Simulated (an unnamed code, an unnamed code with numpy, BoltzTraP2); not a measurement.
# Strain and the band edges of AgBr

Aim: how do the band edges of AgBr move and split under small strains? The cell was relaxed beforehand at this level; its volume lies 9.8 % under that of the starting entry.

Program: the unnamed code. Level of theory: DFT LDA, scalar-relativistic, plane waves, PAW. Results are calculated unless marked as measured.

Report form: the programs' logs are mostly left out.

### Step 1. The structure

It takes space group F-43m (No. 216, cubic). The conventional cell has a = 6.029 Å, b = 6.029 Å, c = 6.029 Å, α = 90.00°, β = 90.00°, γ = 90.00°. Nearest to Ag lie 4 Br at 2.61 Å. Nearest to Br lie 4 Ag at 2.61 Å. Farther neighbours and most contacts between anions are not listed.

### Step 2. Tighter thresholds

The runs that follow take small differences, which need a base closer to rest than an ordinary relaxation gives.

input.yaml reads:

```yaml
crystal:
  lattice:
    - [0.0, 3.0143333391, 3.0143333391]
    - [3.0143333391, 0.0, 3.0143333391]
    - [3.0143333391, 3.0143333391, 0.0]
  atoms:
    - { symbol: Ag, position: [0.0, 0.0, 0.0] }
    - { symbol: Br, position: [0.25, 0.25, 0.25] }
kpoints:
  mp_grid: { grid: [8, 8, 8] }
hamiltonian:
  xc: lda
scf:
  occupations: { method: fixed }
output:
  forces: true
  stress: true
  eigenvalues: true
relax:
  adjacent_minimum: "off"
  f_tol: 0.001
  max_steps: 60
  cell: { stress_tol: 0.01 }
```

On the command line:

```bash
dft run input.yaml --threads 2 --pin off --max-ram 5120MiB --backend cpu --events-out ev --progress --plain --runs-dir out
```

Run time: 2.9 s. Hardware: 2 threads of Arm Neoverse V2, shared host; peak memory 0.32 GiB.

Little changed from the start: no atom moved by 0.005 Å and no cell edge by 0.1 %.

Numbers from this step:

| Quantity | Value |
| --- | --- |
| free energy | -10152.4112 eV |
| pressure | 0.003594 GPa |
| energy per atom | -5076.2056 eV |
| volume per atom | 27.39 Å³ |
| VBM k | 0, 0, 0 |
| CBM k | 0, 0, 0 |
| gap on the ground-state mesh | 0.6764 eV |
| direct gap on the ground-state mesh | 0.6764 eV |

### Step 3. Effective masses

Central differences along 13 directions give the curvature at each extremum. Two step lengths are used, which the caption names.

input.yaml, the sections that differ from step 2:

```yaml
scf:
  occupations: { method: gaussian, width: 0.01 }
  n_extra_bands: 8
output:
  eigenvalues: true
  eigenstates:
    kpoints:
      - [0.0, 0.0, 0.0]
      - [0.0, 0.003837968, 0.003837968]
      - [0.003837968, 0.0, 0.003837968]
      - [0.003837968, 0.003837968, 0.0]
      - [0.002713853, 0.002713853, 0.005427707]
      - [-0.002713853, 0.002713853, 0.0]
      - [0.002713853, 0.005427707, 0.002713853]
      - [-0.002713853, 0.0, 0.002713853]
      [... 98 more points cut here ...]
checkpoint:
  read: start.run
  write: ck
  compress: false
  write_wavefunctions: false
  write_every: 100000
# crystal, kpoints, hamiltonian: as in step 2
# relax: removed
```

The job ended after 5.6 s (2 threads; peak memory 0.31 GiB).

This step gave:

| Quantity | Value |
| --- | --- |
| gap | 0.6764 eV |
| least direct gap at the extrema | 0.6764 eV |

Principal masses from central differences at 0.008 and 0.03 1/Å; none where several bands meet, where no mass tensor could be fitted or where the gap at the point is too small for a parabola. Band extrema:

| band | point | k1 | k2 | k3 | valleys in the zone | degeneracy | E - E_VBM (eV) | direct gap there (eV) | m1 (m_e) | m2 (m_e) | m3 (m_e) | DOS mass of one valley (m_e) | conductivity mass (m_e) | non-parabolicity (1/eV) |
| --- | --- | --- | --- | --- | --- | --- | --- | --- | --- | --- | --- | --- | --- | --- |
| conduction | Γ | 0 | 0 | 0 | 1 | 1 | 0.6764 | 0.6764 | 0.137 | 0.137 | 0.137 | 0.137 | 0.137 | - |
| valence | Γ | 0 | 0 | 0 | 1 | 3 | 0 | 0.6764 | - | - | - | - | - | - |

The refined gap is 0.676 eV, within a few meV of the value on the ground-state mesh. The valence top is threefold here, which spin–orbit coupling would split.

### Step 4. Strained cell: uniform, +0.5 %

Uniform scaling of the cell gives the volume potentials and the stiffness against it.

The cell differs from the one that the last finished run ended in (a 4.263 → 4.284 Å, b 4.263 → 4.284 Å, c 4.263 → 4.284 Å).

input.yaml reads:

```yaml
crystal:
  lattice:
    - [0.0, 3.0294050058, 3.0294050058]
    - [3.0294050058, 0.0, 3.0294050058]
    - [3.0294050058, 3.0294050058, 0.0]
  atoms:
    - { symbol: Ag, position: [0.0, 0.0, 0.0] }
    - { symbol: Br, position: [0.25, 0.25, 0.25] }
kpoints:
  mp_grid: { grid: [6, 6, 6] }
hamiltonian:
  xc: lda
scf:
  occupations: { method: gaussian, width: 0.01 }
  n_extra_bands: 8
output:
  forces: true
  stress: true
  eigenvalues: true
  eigenstates: { kpoints: [[0.0, 0.0, 0.0], [0.0, 0.0, 0.0]] }
  write_potential: true
  volumetric_format: npy
```

The job ended after 1.2 s (2 threads; peak memory 0.29 GiB; 2.2 s of CPU time).

From the run's Fermi level; bands 1 to 13 are filled. Levels at the listed points:

| k1 | k2 | k3 | band 11 (eV) | band 12 (eV) | band 13 (eV) | band 14 (eV) | band 15 (eV) | band 16 (eV) |
| --- | --- | --- | --- | --- | --- | --- | --- | --- |
| 0 | 0 | 0 | -0.3456 | -0.3456 | -0.3456 | 0.3455 | 6.636 | 6.636 |
| 0 | 0 | 0 | -0.3456 | -0.3456 | -0.3456 | 0.3455 | 6.636 | 6.636 |

The pressure is -0.63 GPa.

The run ends at a pressure of -0.63 GPa.

### Step 5. Strained cell: uniform, -0.5 %

The opposite sign, so that central differences cancel the even orders.

The cell differs from the one that the last finished run ended in (a 4.284 → 4.242 Å, b 4.284 → 4.242 Å, c 4.284 → 4.242 Å).

input.yaml, the sections that differ from step 4:

```yaml
crystal:
  lattice:
    - [0.0, 2.9992616724, 2.9992616724]
    - [2.9992616724, 0.0, 2.9992616724]
    - [2.9992616724, 2.9992616724, 0.0]
  atoms:
    - { symbol: Ag, position: [0.0, 0.0, 0.0] }
    - { symbol: Br, position: [0.25, 0.25, 0.25] }
# kpoints, hamiltonian, scf, output: as in step 4
```

Elapsed: 1.2 s, on 2 threads; peak memory 0.29 GiB; 2.2 s of CPU time.

From the run's Fermi level; bands 1 to 13 are filled. Levels at the listed points:

| k1 | k2 | k3 | band 11 (eV) | band 12 (eV) | band 13 (eV) | band 14 (eV) | band 15 (eV) | band 16 (eV) |
| --- | --- | --- | --- | --- | --- | --- | --- | --- |
| 0 | 0 | 0 | -0.33 | -0.33 | -0.33 | 0.3298 | 6.617 | 6.617 |
| 0 | 0 | 0 | -0.33 | -0.33 | -0.33 | 0.3298 | 6.617 | 6.617 |

The pressure is 0.72 GPa.

The run ends at a pressure of 0.72 GPa.

### Step 6. Strained cell: along z, +0.5 %

A stretch along z lowers the symmetry: it can split degenerate edges and shift valleys on the z axis against those on x and y.

The cell differs from the one that the last finished run ended in (a 4.242 → 4.274 Å, b 4.242 → 4.274 Å, c 4.242 → 4.263 Å).

input.yaml, the sections that differ from step 5:

```yaml
crystal:
  lattice:
    - [0.0, 3.0143333391, 3.0294050058]
    - [3.0143333391, 0.0, 3.0294050058]
    - [3.0143333391, 3.0143333391, 0.0]
  atoms:
    - { symbol: Ag, position: [0.0, 0.0, 0.0] }
    - { symbol: Br, position: [0.25, 0.25, 0.25] }
# kpoints, hamiltonian, scf, output: as in step 5
```

Run time: 2 s. Hardware: 2 threads; peak memory 0.32 GiB.

From the run's Fermi level; bands 1 to 13 are filled. Levels at the listed points:

| k1 | k2 | k3 | band 11 (eV) | band 12 (eV) | band 13 (eV) | band 14 (eV) | band 15 (eV) | band 16 (eV) |
| --- | --- | --- | --- | --- | --- | --- | --- | --- |
| 0 | 0 | 0 | -0.3478 | -0.3389 | -0.3389 | 0.3388 | 6.623 | 6.631 |
| 0 | 0 | 0 | -0.3478 | -0.3389 | -0.3389 | 0.3388 | 6.623 | 6.631 |

At this level the gap is 0.68 eV on the k-mesh of the self-consistent run, which can miss the band edges.

### Step 7. Strained cell: along z, -0.5 %

The cell differs from the one that the last finished run ended in (a 4.274 → 4.252 Å, b 4.274 → 4.252 Å, γ 59.8 → 60.2°).

input.yaml, as its differences from that of step 6:

```diff
@@ -2,4 +2,4 @@
   lattice:
-    - [0.0, 3.0143333391, 3.0294050058]
-    - [3.0143333391, 0.0, 3.0294050058]
+    - [0.0, 3.0143333391, 2.9992616724]
+    - [3.0143333391, 0.0, 2.9992616724]
     - [3.0143333391, 3.0143333391, 0.0]
```

Elapsed: 1.9 s, on 2 threads; peak memory 0.32 GiB.

From the run's Fermi level; bands 1 to 13 are filled. Levels at the listed points:

| k1 | k2 | k3 | band 11 (eV) | band 12 (eV) | band 13 (eV) | band 14 (eV) | band 15 (eV) | band 16 (eV) |
| --- | --- | --- | --- | --- | --- | --- | --- | --- |
| 0 | 0 | 0 | -0.341 | -0.341 | -0.3322 | 0.3322 | 6.618 | 6.618 |
| 0 | 0 | 0 | -0.341 | -0.341 | -0.3322 | 0.3322 | 6.618 | 6.618 |

The run ends at a pressure of 0.25 GPa.

### Step 8. Strained cell: shear along [111], +0.5 %

A shear along [111] gives the trigonal potential and C44. The ions follow it, since the sublattices can shift against each other.

The cell differs from the one that the last finished run ended in (a 4.252 → 4.284 Å, b 4.252 → 4.284 Å, c 4.263 → 4.284 Å, α 59.9 → 59.3°, β 59.9 → 59.3°, γ 60.2 → 59.3°).

input.yaml, the sections that differ from step 7:

```yaml
crystal:
  lattice:
    - [0.0301433334, 3.0294050058, 3.0294050058]
    - [3.0294050058, 0.0301433334, 3.0294050058]
    - [3.0294050058, 3.0294050058, 0.0301433334]
  atoms:
    - { symbol: Ag, position: [0.0, 0.0, 0.0] }
    - { symbol: Br, position: [0.25, 0.25, 0.25] }
relax:
  adjacent_minimum: "off"
  f_tol: 0.002
  max_steps: 30
# kpoints, hamiltonian, scf, output: as in step 7
```

Elapsed: 6.9 s, on 2 threads; peak memory 0.33 GiB; 13 s of CPU time.

From the run's Fermi level; bands 1 to 13 are filled. Levels at the listed points:

| k1 | k2 | k3 | band 11 (eV) | band 12 (eV) | band 13 (eV) | band 14 (eV) | band 15 (eV) | band 16 (eV) |
| --- | --- | --- | --- | --- | --- | --- | --- | --- |
| 0 | 0 | 0 | -0.346 | -0.346 | -0.3343 | 0.3343 | 6.502 | 6.691 |
| 0 | 0 | 0 | -0.346 | -0.346 | -0.3343 | 0.3343 | 6.502 | 6.691 |

The relaxation ends 0.7 meV an atom lower, with a largest force component of 7.2e-5 eV/Å.

### Step 9. Strained cell: shear along [111], -0.5 %

The same strain reversed: the difference of the two runs gives the linear term.

The cell differs from the one that the last finished run ended in (a 4.284 → 4.242 Å, b 4.284 → 4.242 Å, c 4.284 → 4.242 Å, α 59.3 → 60.7°, β 59.3 → 60.7°, γ 59.3 → 60.7°).

input.yaml, the sections that differ from step 8:

```yaml
crystal:
  lattice:
    - [-0.0301433334, 2.9992616724, 2.9992616724]
    - [2.9992616724, -0.0301433334, 2.9992616724]
    - [2.9992616724, 2.9992616724, -0.0301433334]
  atoms:
    - { symbol: Ag, position: [0.0, 0.0, 0.0] }
    - { symbol: Br, position: [0.25, 0.25, 0.25] }
# kpoints, hamiltonian, scf, output, relax: as in step 8
```

The job ended after 6.7 s (2 threads; peak memory 0.33 GiB; 13 s of CPU time).

From the run's Fermi level; bands 1 to 13 are filled. Levels at the listed points:

| k1 | k2 | k3 | band 11 (eV) | band 12 (eV) | band 13 (eV) | band 14 (eV) | band 15 (eV) | band 16 (eV) |
| --- | --- | --- | --- | --- | --- | --- | --- | --- |
| 0 | 0 | 0 | -0.3517 | -0.3354 | -0.3354 | 0.3353 | 6.563 | 6.563 |
| 0 | 0 | 0 | -0.3517 | -0.3354 | -0.3354 | 0.3353 | 6.563 | 6.563 |

The relaxation ends 0.7 meV an atom lower, with a largest force component of 0.0018 eV/Å.

### Step 10. Deformation potentials

Levels of different cells share no zero. Differences between bands need none; single edges are taken against the potential at the nuclei and a deep semicore band.

This step: DFT LDA, scalar-relativistic, plane waves, PAW (unnamed code with numpy post-processing).

Numbers from this step:

```
bulk modulus                            : 45.1 GPa
conduction volume potential             : -2.945 eV, from the deepest semicore band
valence volume potential                : -3.987 eV, from the deepest semicore band
C11                                     : 47.3 GPa
C12                                     : 43.9 GPa
C44                                     : 6.5 GPa
shear deformation potential b           : -0.59 eV (Bir-Pikus, valence band at Γ)
shear deformation potential d           : 0.539 eV (Bir-Pikus, valence band at Γ)
effective acoustic potentials           : 2.95, 4.34 eV, electrons and holes, as the scattering model takes them: the volume part, with a shear part where a uniaxial potential or b and d were obtained; below cubic symmetry the r.m.s. over the strain directions that were run, each counted once
volume deformation potential of the gap : 1.042 eV, dE_gap/dlnV
pressure coefficient of the gap         : -23.1 meV/GPa
```

Central differences at +-0.005; hydro per unit volume strain; trig: xy = yz = xz; mean over a degenerate set; potential at the nuclei: smooth potential under a Gaussian of 0.2 Å, mean over atoms; neither reference gives absolute potentials. Deformation, by row:

| strain | band | point | kx (Å⁻¹) | ky (Å⁻¹) | kz (Å⁻¹) | dE/d(strain), from the electrostatic potential at the nuclei (eV) | the same from the deepest semicore band (eV) | lowest branch less the mean (eV) | highest branch less the mean (eV) |
| --- | --- | --- | --- | --- | --- | --- | --- | --- | --- |
| hydro | conduction | Γ | 0 | 0 | 0 | -3.008 | -2.945 | - | - |
| hydro | valence | Γ | 0 | 0 | 0 | -4.05 | -3.987 | 0 | 0 |
| zz | conduction | Γ | 0 | 0 | 0 | -3.001 | -2.941 | - | - |
| zz | valence | Γ | 0 | 0 | 0 | -4.044 | -3.983 | -1.181 | 0.59 |
| trig | conduction | Γ | 0 | 0 | 0 | 0.01 | 0.024 | - | - |
| trig | valence | Γ | 0 | 0 | 0 | -0.008 | 0.007 | -0.934 | 1.868 |

One per cent more volume, by uniform scaling, moves the gap of 0.68 eV by +10 meV.

### Step 11. Outcome

- bulk modulus: 45.1 GPa
- conduction volume potential: -2.945 eV, from the deepest semicore band
- valence volume potential: -3.987 eV, from the deepest semicore band
- C11: 47.3 GPa
- C12: 43.9 GPa
- C44: 6.5 GPa
- shear deformation potential b: -0.59 eV (Bir-Pikus, valence band at Γ)
- shear deformation potential d: 0.539 eV (Bir-Pikus, valence band at Γ)
- effective acoustic potentials: 2.95, 4.34 eV, electrons and holes, as the scattering model takes them: the volume part, with a shear part where a uniaxial potential or b and d were obtained; below cubic symmetry the r.m.s. over the strain directions that were run, each counted once
- volume deformation potential of the gap: 1.042 eV, dE_gap/dlnV
- pressure coefficient of the gap: -23.1 meV/GPa

**Reading.** The gap changes by 1.04 eV per unit of uniform volume strain, and by -23 meV per GPa of hydrostatic pressure. Uniform shrinking of the cell narrows the gap. Differences between bands need no reference. Shifts of a single edge depend on the reference, and neither one used here is absolute. Spin–orbit coupling is left out, which can shift and split bands of the heavier elements.

[Launcher and loader lines and one remark on files are left out of these logs.]

[Logs are printed without paths, hosts, clocks, repeated set-up lines and the standing remarks that a program may print on its own settings, such as how far it seeks lower states.]

[Hosts, paths, dates, database ids (printed as entryN), source tags and the programs' standing remarks are cut or masked in the printed files.]
